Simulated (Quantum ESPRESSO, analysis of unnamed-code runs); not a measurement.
# Vibrations at H_i in Na2WO4 (Fd-3m) from displaced atoms (Quantum ESPRESSO)

Aim: the highest vibrational modes at H_i in Na2WO4 (Fd-3m), charge +1, from forces under small displacements. Model: a cell of 56 host atoms with 1 H put in.

Calculated with Quantum ESPRESSO 7.5; Quantum ESPRESSO plane-wave DFT, PBEsol, GBRV 1.5 PBEsol potentials; relaxation and finite-displacement force constants of a defect supercell.

### Step 1. The starting structure

The cell holds 57 atoms: 16 Na, 8 W, 32 O and 1 H. Cell: a = 9.115 Å, b = 9.115 Å, c = 9.115 Å, α = 90.0°, β = 90.0°, γ = 90.0°. It derives from Na2WO4. Nearest the centre at fractional (0.322, 0.322, 0.322): H57 at 0.01 Å, O53 at 1.01 Å, Na1 at 1.92 Å, Na5 at 1.94 Å, Na9 at 1.96 Å, O45 at 2.73 Å, O41 at 2.76 Å, O49 at 2.78 Å. The cell carries charge +1.

The host's cell was relaxed beforehand at this level; the supercell's shortest repeat is 9.1 Å, and it is sampled at the zone centre.

### Step 2. Relaxation

Harmonic modes want a structure without forces; the start is slightly displaced and has no symmetry.

The input, pw.in:

```
&CONTROL
  calculation = 'relax'
  prefix = 'pwscf'
  outdir = './tmp'
  pseudo_dir = './pseudo'
  tprnfor = .true.
  disk_io = 'low'
  nstep = 90
  forc_conv_thr = 0.00047
  etot_conv_thr = 0.0001
/
&SYSTEM
  ibrav = 0
  A = 9.11466658
  nat = 57
  ntyp = 4
  ecutwfc = 45
  ecutrho = 360
  nbnd = 232
  occupations = 'smearing'
  smearing = 'fd'
  degauss = 0.00073499
  tot_charge = 1
  nosym = .true.
/
&ELECTRONS
  conv_thr = 6d-08
  electron_maxstep = 100
  mixing_beta = 0.5
/
&IONS
  ion_dynamics = 'bfgs'
/
ATOMIC_SPECIES
Na    22.9898 na_pbesol_v1.5.uspp.F.UPF
W    183.8400 w_pbesol_v1.2.uspp.F.UPF
O     15.9990 o_pbesol_v1.2.uspp.F.UPF
H      1.0080 h_pbesol_v1.4.uspp.F.UPF
CELL_PARAMETERS alat
   1.0000000002    0.0000000000    0.0000000000
   0.0000000000    1.0000000002    0.0000000000
   0.0000000000    0.0000000000    1.0000000002
ATOMIC_POSITIONS alat
Na     0.1250020245    0.3754916454    0.3745488516
Na     0.1235343537    0.8742517488    0.8733680482
Na     0.6250989784    0.3772055913    0.8741899763
Na     0.6239788850    0.8758061329    0.3755873288
Na     0.3751734802    0.1234687295    0.3749518604
Na     0.3761442600    0.6227878272    0.8742469022
Na     0.8718711593    0.1228778087    0.8719690582
Na     0.8746131109    0.6229141644    0.3754464196
Na     0.3752579652    0.3746923680    0.1208581704
Na     0.3741134736    0.8749201822    0.6251864726
Na     0.8724818569    0.3742137619    0.6233896520
Na     0.8736688973    0.8767459202    0.1236710408
Na     0.1249464791    0.1264554398    0.1240395692
Na     0.1248161722    0.6251817909    0.6251049657
Na     0.6229839267    0.1251253039    0.6272362148
Na     0.6224538653    0.6264142856    0.1251964209
W      0.2489443327    0.2532920841    0.7512544504
W      0.2480263312    0.7501226314    0.2509490577
W      0.7496893215    0.2511238650    0.2498905325
W      0.7510980890    0.7523673757    0.7488880633
W      0.0003343051   -0.0007624649    0.5002094456
W     -0.0019537651    0.4990466439   -0.0003228796
W      0.5014790951    0.0018846910   -0.0021781287
W      0.4986922577    0.5010646086    0.4967210763
O      0.3628568038    0.1362208481    0.6384496218
O      0.3647535936    0.6358424583    0.1357743881
O      0.8632072958    0.1388882243    0.1356765528
O      0.8631192756    0.6369612088    0.6361822014
O      0.1360562826    0.3617856226    0.6363619923
O      0.1356509518    0.8655381378    0.1374557404
O      0.6363412201    0.3647189962    0.1358216301
O      0.6381124368    0.8636101561    0.6373410251
O      0.1342565311    0.1369514842    0.8608407659
O      0.1330314138    0.6358798759    0.3621380319
O      0.6366509348    0.1400751474    0.3622502758
O      0.6353541297    0.6367189863    0.8644303938
O      0.3633287307    0.3632801427    0.8647750849
O      0.3644746537    0.8619179226    0.3634887334
O      0.8636771137    0.3618836775    0.3640466591
O      0.8622071038    0.8652187716    0.8639362440
O      0.3865279298    0.1126463921    0.1134238509
O      0.3830932686    0.6117570907    0.6142161723
O      0.8828779771    0.1150123100    0.6107454974
O      0.8876263223    0.6122276133    0.1149010321
O      0.1138345533    0.3838517901    0.1156747702
O      0.1159916634    0.8862726632    0.6131682633
O      0.6133559542    0.3847761507    0.6154269905
O      0.6127256103    0.8862967142    0.1123135197
O      0.1125887190    0.1115162957    0.3884497162
O      0.1133654652    0.6152086636    0.8864028865
O      0.6124762677    0.1130814213    0.8854589864
O      0.6136321454    0.6130014708    0.3858873772
O      0.3841122388    0.3850531324    0.3891030394
O      0.3852763102    0.8846462369    0.8869360960
O      0.8886969051    0.3839880715    0.8860377940
O      0.8853407899    0.8834828498    0.3875904265
H      0.3222274184    0.3223835719    0.3210279216
K_POINTS gamma
```

The run is started by

```console
$ OMP_NUM_THREADS=1 mpirun -n 8 pw.x -in pw.in > pw.out
```

Output:

```text
[shortened: banners, details of potentials and solvers, and blank lines are left out]
     gamma-point specific algorithms are used
     one sub-group per band group will be used
     scalapack distributed-memory algorithm (size of sub-group:  2*  2 procs)
     bravais-lattice index     =            0
     lattice parameter (alat)  =      17.2242  a.u.
     unit-cell volume          =    5109.9772 (a.u.)^3
     number of atoms/cell      =           57
     number of atomic types    =            4
     number of electrons       =       448.00
     number of Kohn-Sham states=          232
     kinetic-energy cutoff     =      45.0000  Ry
     charge density cutoff     =     360.0000  Ry
     scf convergence threshold =      6.0E-08
     mixing beta               =       0.5000
     number of iterations used =            8  plain     mixing
     energy convergence thresh.=      1.0E-04
     force convergence thresh. =      4.7E-04
     Exchange-correlation= SLA  PW   PSX  PSC
                           (   1   4  10   8   0   0   0)
     nstep                     =           90
     crystal axes: (cart. coord. in units of alat)
               a(1) = (   1.000000   0.000000   0.000000 )
               a(2) = (   0.000000   1.000000   0.000000 )
               a(3) = (   0.000000   0.000000   1.000000 )
     PseudoPot. # 1 for Na read from file:
     na_pbesol_v1.5.uspp.F.UPF
     Pseudo is Ultrasoft, Zval =  9.0
[...]
PseudoPot. # 2 for W  read from file:
     w_pbesol_v1.2.uspp.F.UPF
     Pseudo is Ultrasoft + core correction, Zval = 14.0
[...]
PseudoPot. # 3 for O  read from file:
     o_pbesol_v1.2.uspp.F.UPF
     Pseudo is Ultrasoft + core correction, Zval =  6.0
[...]
PseudoPot. # 4 for H  read from file:
     h_pbesol_v1.4.uspp.F.UPF
     Pseudo is Ultrasoft, Zval =  1.0
     atomic species   valence    mass     pseudopotential
     Na                9.00    22.98980     Na( 1.00)
     W                14.00   183.84000     W ( 1.00)
     O                 6.00    15.99900     O ( 1.00)
     H                 1.00     1.00800     H ( 1.00)
     No symmetry found
     site n.     atom                  positions (alat units)
         1        Na     tau(   1) = (   0.1250020   0.3754916   0.3745489  )
         2        Na     tau(   2) = (   0.1235344   0.8742517   0.8733680  )
         3        Na     tau(   3) = (   0.6250990   0.3772056   0.8741900  )
         4        Na     tau(   4) = (   0.6239789   0.8758061   0.3755873  )
[...]
number of k points=     1  Fermi-Dirac smearing, width (Ry)=  0.0007
                       cart. coord. in units 2pi/alat
        k(    1) = (   0.0000000   0.0000000   0.0000000), wk =   2.0000000
     Dense  grid:   294841 G-vectors     FFT dimensions: ( 108, 108, 108)
     Smooth grid:   104173 G-vectors     FFT dimensions: (  75,  75,  75)
     Check: negative core charge=   -0.000001
     starting charge     448.0946, renormalised to     448.0000
     Self-consistent Calculation
     iteration #  1     ecut=    45.00 Ry     beta= 0.50
     total energy              =   -3822.78003304 Ry
     estimated scf accuracy    <      21.08222311 Ry
     iteration #  2     ecut=    45.00 Ry     beta= 0.50
     total energy              =   -3825.69538164 Ry
     estimated scf accuracy    <      35.21255644 Ry
     iteration #  3     ecut=    45.00 Ry     beta= 0.50
     total energy              =   -3831.66611708 Ry
     estimated scf accuracy    <       0.69582250 Ry
[...]
c_bands:  1 eigenvalues not converged
[...]
estimated scf accuracy    <       0.00119591 Ry
     iteration # 10     ecut=    45.00 Ry     beta= 0.50
     total energy              =   -3831.83735482 Ry
     estimated scf accuracy    <       0.00023946 Ry
[... 642 further cycles ...]
     iteration #  7     ecut=    45.00 Ry     beta= 0.50
     total energy              =   -3832.00906496 Ry
     estimated scf accuracy    <          1.5E-09 Ry
     iteration #  8     ecut=    45.00 Ry     beta= 0.50
     End of self-consistent calculation
          k = 0.0000 0.0000 0.0000 ( 13001 PWs)   bands (ev):
   -69.3197 -68.9014 -68.5913 -68.5678 -68.5532 -68.5358 -68.4913 -68.4831
   -43.8952 -43.7648 -43.7585 -43.7533 -43.7520 -43.6994 -43.6933 -43.6495
   -43.6347 -43.6327 -43.6286 -43.6173 -43.6070 -43.6008 -43.5965 -43.5886
   -33.8145 -33.7678 -33.7481 -33.3836 -33.3504 -33.3396 -33.0561 -33.0458
[...]
the Fermi energy is     4.7387 ev
!    total energy              =   -3832.00906496 Ry
     estimated scf accuracy    <          1.5E-10 Ry
     smearing contrib. (-TS)   =       0.00000000 Ry
     internal energy E=F+TS    =   -3832.00906496 Ry
     The total energy is F=E-TS. E is the sum of the following terms:
     one-electron contribution =   -1920.76622447 Ry
     hartree contribution      =    1130.32235680 Ry
     xc contribution           =    -784.15663386 Ry
     ewald contribution        =   -2257.40856343 Ry
     convergence has been achieved in   8 iterations
     Forces acting on atoms (cartesian axes, Ry/au):
     atom    1 type  1   force =     0.00008067   -0.00003517   -0.00011887
     atom    2 type  1   force =    -0.00002047   -0.00002247    0.00005271
     atom    3 type  1   force =     0.00013217    0.00005303   -0.00033738
     atom    4 type  1   force =     0.00010351   -0.00022657   -0.00002160
[...]
Total force =     0.001764     Total SCF correction =     0.000037
     Energy error            =      7.4E-06 Ry
     Gradient error          =      7.0E-04 Ry/Bohr
     number of scf cycles    =  67
     number of bfgs steps    =  63
     energy             old  =   -3832.0090575372 Ry
     energy             new  =   -3832.0090649587 Ry
     CASE: energy            _new < energy            _old
     new trust radius        =       0.0022463238 bohr
     new conv_thr            =       0.0000000006 Ry
ATOMIC_POSITIONS (alat)
Na               0.1182043859        0.3702163118        0.3713080529
Na               0.1205927444        0.8740592092        0.8749994234
Na               0.6202193272        0.3755917820        0.8821810737
Na               0.6257146419        0.8763541866        0.3793972154
[...]
Check: negative core charge=   -0.000001
     Self-consistent Calculation
     iteration #  1     ecut=    45.00 Ry     beta= 0.50
     total energy              =   -3832.00906915 Ry
     estimated scf accuracy    <       0.00000509 Ry
     iteration #  2     ecut=    45.00 Ry     beta= 0.50
     total energy              =   -3832.00906968 Ry
     estimated scf accuracy    <       0.00000090 Ry
     iteration #  3     ecut=    45.00 Ry     beta= 0.50
     total energy              =   -3832.00906986 Ry
     estimated scf accuracy    <       0.00000033 Ry
[...]
estimated scf accuracy    <       0.00000001 Ry
     iteration #  6     ecut=    45.00 Ry     beta= 0.50
     total energy              =   -3832.00906992 Ry
     estimated scf accuracy    <          1.3E-09 Ry
     iteration #  7     ecut=    45.00 Ry     beta= 0.50
     total energy              =   -3832.00906992 Ry
     estimated scf accuracy    <          7.9E-10 Ry
     iteration #  8     ecut=    45.00 Ry     beta= 0.50
     End of self-consistent calculation
          k = 0.0000 0.0000 0.0000 ( 13001 PWs)   bands (ev):
   -69.3200 -68.9004 -68.5913 -68.5679 -68.5535 -68.5354 -68.4914 -68.4834
   -43.8955 -43.7649 -43.7587 -43.7524 -43.7515 -43.6985 -43.6946 -43.6488
   -43.6340 -43.6325 -43.6288 -43.6179 -43.6068 -43.6019 -43.5972 -43.5890
   -33.8149 -33.7681 -33.7485 -33.3828 -33.3492 -33.3385 -33.0560 -33.0456
[...]
the Fermi energy is     4.7386 ev
!    total energy              =   -3832.00906992 Ry
     estimated scf accuracy    <          1.5E-10 Ry
     smearing contrib. (-TS)   =       0.00000000 Ry
     internal energy E=F+TS    =   -3832.00906992 Ry
     The total energy is F=E-TS. E is the sum of the following terms:
     one-electron contribution =   -1920.77062490 Ry
     hartree contribution      =    1130.32439478 Ry
     xc contribution           =    -784.15704777 Ry
     ewald contribution        =   -2257.40579203 Ry
     convergence has been achieved in   8 iterations
     Forces acting on atoms (cartesian axes, Ry/au):
     atom    1 type  1   force =     0.00001734    0.00000535   -0.00013126
     atom    2 type  1   force =     0.00004392   -0.00003091    0.00001855
     atom    3 type  1   force =     0.00003380    0.00003567   -0.00024941
     atom    4 type  1   force =     0.00009142   -0.00020453   -0.00006717
[...]
Total force =     0.001180     Total SCF correction =     0.000037
     Energy error            =      5.0E-06 Ry
     Gradient error          =      2.8E-04 Ry/Bohr
     bfgs converged in  68 scf cycles and  64 bfgs steps
     (criteria: energy <  1.0E-04 Ry, force <  4.7E-04 Ry/Bohr)
     End of BFGS Geometry Optimization
     Final energy             =   -3832.0090699235 Ry
Begin final coordinates
ATOMIC_POSITIONS (alat)
Na               0.1182043859        0.3702163118        0.3713080529
Na               0.1205927444        0.8740592092        0.8749994234
Na               0.6202193272        0.3755917820        0.8821810737
Na               0.6257146419        0.8763541866        0.3793972154
[...]
End final coordinates
   JOB DONE.
```

Elapsed: 33 min, on 8 MPI ranks of Arm Neoverse V1, shared host; peak memory 2.8 GiB.

Relaxation path (22 of 68):

```tsv
step	energy less that of the first step (eV)
0	0.0000
3	-0.7553
6	-1.2023
10	-1.2859
13	-1.3231
16	-1.3624
19	-1.4028
22	-1.4873
26	-1.5654
29	-1.6715
32	-1.7634
35	-1.9188
38	-2.0911
41	-2.2079
45	-2.2842
48	-2.3132
51	-2.3229
54	-2.3290
57	-2.3321
61	-2.3342
64	-2.3350
67	-2.3352
```

The atoms that moved most (Å):

```tsv
atom	dx	dy	dz	length
H57	1.584	0.454	-0.385	1.692
O31	-0.256	-0.016	0.267	0.371
Na9	-0.273	-0.021	-0.234	0.361
O53	0.264	-0.017	-0.239	0.356
O52	0.066	0.057	0.123	0.151
O35	0.016	-0.078	0.115	0.139
O37	-0.005	0.037	-0.125	0.131
O45	-0.125	-0.024	-0.003	0.127
```

From the first step to the last the energy fell by 2.335 eV, and the largest move was 1.69 Å (H57).

### Step 3. Displaced atoms

Forces at +u and −u give one row of force constants by a central difference; the threshold is tighter, since small differences of forces are read.

4 atoms, the light atom and those nearest to it (Na9, O31, O53 and H57) are moved by ±0.015 Å along x, y and z, one at a time: 24 runs. The first:

The input, pw.in:

```
&CONTROL
  calculation = 'scf'
  prefix = 'pwscf'
  outdir = './tmp'
  pseudo_dir = './pseudo'
  tprnfor = .true.
  disk_io = 'low'
/
&SYSTEM
  ibrav = 0
  A = 9.11466658
  nat = 57
  ntyp = 4
  ecutwfc = 45
  ecutrho = 360
  nbnd = 232
  occupations = 'smearing'
  smearing = 'fd'
  degauss = 0.00073499
  tot_charge = 1
  nosym = .true.
/
&ELECTRONS
  conv_thr = 1d-09
  electron_maxstep = 100
  mixing_beta = 0.5
  startingpot = 'file'
  startingwfc = 'file'
/
ATOMIC_SPECIES
Na    22.9898 na_pbesol_v1.5.uspp.F.UPF
W    183.8400 w_pbesol_v1.2.uspp.F.UPF
O     15.9990 o_pbesol_v1.2.uspp.F.UPF
H      1.0080 h_pbesol_v1.4.uspp.F.UPF
CELL_PARAMETERS alat
   1.0000000002    0.0000000000    0.0000000000
   0.0000000000    1.0000000002    0.0000000000
   0.0000000000    0.0000000000    1.0000000002
ATOMIC_POSITIONS alat
Na     0.1182043859    0.3702163118    0.3713080528
Na     0.1205927444    0.8740592092    0.8749994234
[... 2 atom lines left out ...]
Na     0.3691133668    0.1120393576    0.3718599482
[... 3 atom lines left out ...]
Na     0.3469183852    0.3723921575    0.0951511686
[... 31 atom lines left out ...]
O      0.3795004022    0.1161881817    0.1146271057
[... 11 atom lines left out ...]
O      0.4130551714    0.3832088581    0.3628777194
[... 3 atom lines left out ...]
H      0.4960159901    0.3722062681    0.2788309795
K_POINTS gamma
```

Output:

```text
[shortened: banners, details of potentials and solvers, and blank lines are left out]
[banner, memory and clock lines left out]
     gamma-point specific algorithms are used
     one sub-group per band group will be used
     bravais-lattice index     =            0
     lattice parameter (alat)  =      17.2242  a.u.
     unit-cell volume          =    5109.9772 (a.u.)^3
     number of atoms/cell      =           57
     number of atomic types    =            4
     number of electrons       =       448.00
     number of Kohn-Sham states=          232
     kinetic-energy cutoff     =      45.0000  Ry
     charge density cutoff     =     360.0000  Ry
     scf convergence threshold =      1.0E-09
     mixing beta               =       0.5000
     number of iterations used =            8  plain     mixing
     Exchange-correlation= SLA  PW   PSX  PSC
                           (   1   4  10   8   0   0   0)
     crystal axes: (cart. coord. in units of alat)
[...]
Check: negative core charge=   -0.000001
     The initial density is read from file :
     ./tmp/pwscf.save/charge-density
     Self-consistent Calculation
     iteration #  1     ecut=    45.00 Ry     beta= 0.50
     total energy              =   -3832.00860304 Ry
     estimated scf accuracy    <       0.07687596 Ry
     iteration #  2     ecut=    45.00 Ry     beta= 0.50
[...]
total energy              =   -3832.00903353 Ry
     estimated scf accuracy    <          1.6E-09 Ry
     iteration # 13     ecut=    45.00 Ry     beta= 0.50
[...]
k = 0.0000 0.0000 0.0000 ( 13001 PWs)   bands (ev):
   -69.3216 -68.9044 -68.5907 -68.5621 -68.5531 -68.5368 -68.4911 -68.4838
[...]
the Fermi energy is     4.7405 ev
!    total energy              =   -3832.00903353 Ry
     estimated scf accuracy    <          3.6E-10 Ry
[...]
convergence has been achieved in  13 iterations
     Forces acting on atoms (cartesian axes, Ry/au):
     atom    1 type  1   force =     0.00011534    0.00001052   -0.00032054
[...]
Total force =     0.003496     Total SCF correction =     0.000062
```

Wall time 39 s (8 MPI ranks); peak memory 2.8 GiB.

Force on H57 when it is itself moved (eV/Å):

```tsv
move	Fx	Fy	Fz
−x	0.1383	-0.0158	-0.0634
+x	-0.1403	0.0096	0.0421
−y	-0.0199	0.0598	0.0261
+y	0.0053	-0.0635	-0.0296
−z	-0.0501	0.0238	0.1503
+z	0.0554	-0.0319	-0.1677
```

The 24 runs took 14 min together.

### Step 4. The modes

The force constants among the moved atoms are symmetrised, corrected on the diagonal by the sum over all atoms, weighted by the masses and diagonalised.

Frequencies (cm⁻¹): 190, 227, 235, 236, 256, 280, 340, 679, 731, 1018, 1338, 2025.

The highest, neighbours within 1.3 cm⁻¹ together:

```tsv
mode (cm⁻¹)	modes	mostly on	share
2025	1	H57	0.91
1338	1	H57	0.97
1018	1	H57	0.92
731	1	O31	0.85
679	1	O53	0.86
340	1	2 O atoms	0.92
280	1	O31	0.78
256	1	2 O atoms	0.91
```

With one mass changed (modes that lie mostly on that atom and can be followed):

```tsv
atom	new mass (u)	mode (cm⁻¹)	with the new mass (cm⁻¹)	old over new
H57	2.014	2025	1496	1.353
H57	2.014	1338	965	1.387
H57	2.014	1018	778	1.308
```

### Step 5. Summary of results

```
atoms displaced      : 4
highest modes        : 2025, 1338, 1018, 731 cm⁻¹
highest mode lies on : H57, share 0.91
```

The highest mode lies at 2025 cm⁻¹, with a share of 0.91 on H57. In the relaxed cell the nearest neighbours of H57 are O53 at 1.08 Å, O31 at 1.46 Å and Na9 at 2.17 Å. A mass of 2.01 u on H57 moves the 2025 cm⁻¹ mode to 1496 cm⁻¹, a ratio of 1.353 against 1.414 for the atom alone on a fixed wall. The host's spectrum isn't part of this session; modes inside it are discrete here only because the other atoms are held. The runs told in this session's steps took 47 min of wall time together, on 8 MPI ranks. Limits: harmonic modes at zero temperature, one cell at the zone centre, and PBEsol's own bond lengths, which move frequencies by a few per cent; hydrogen in a bridge or a short hydrogen bond is strongly anharmonic, and modes on the outer displaced atoms depend on the cut.

[Logs are printed without paths, hosts, clocks, repeated set-up lines and the standing remarks that a program may print on its own settings, such as how far it seeks lower states.]

[Hosts, paths, dates, database ids (printed as entryN), source tags and the programs' standing remarks are cut or masked in the printed files.]
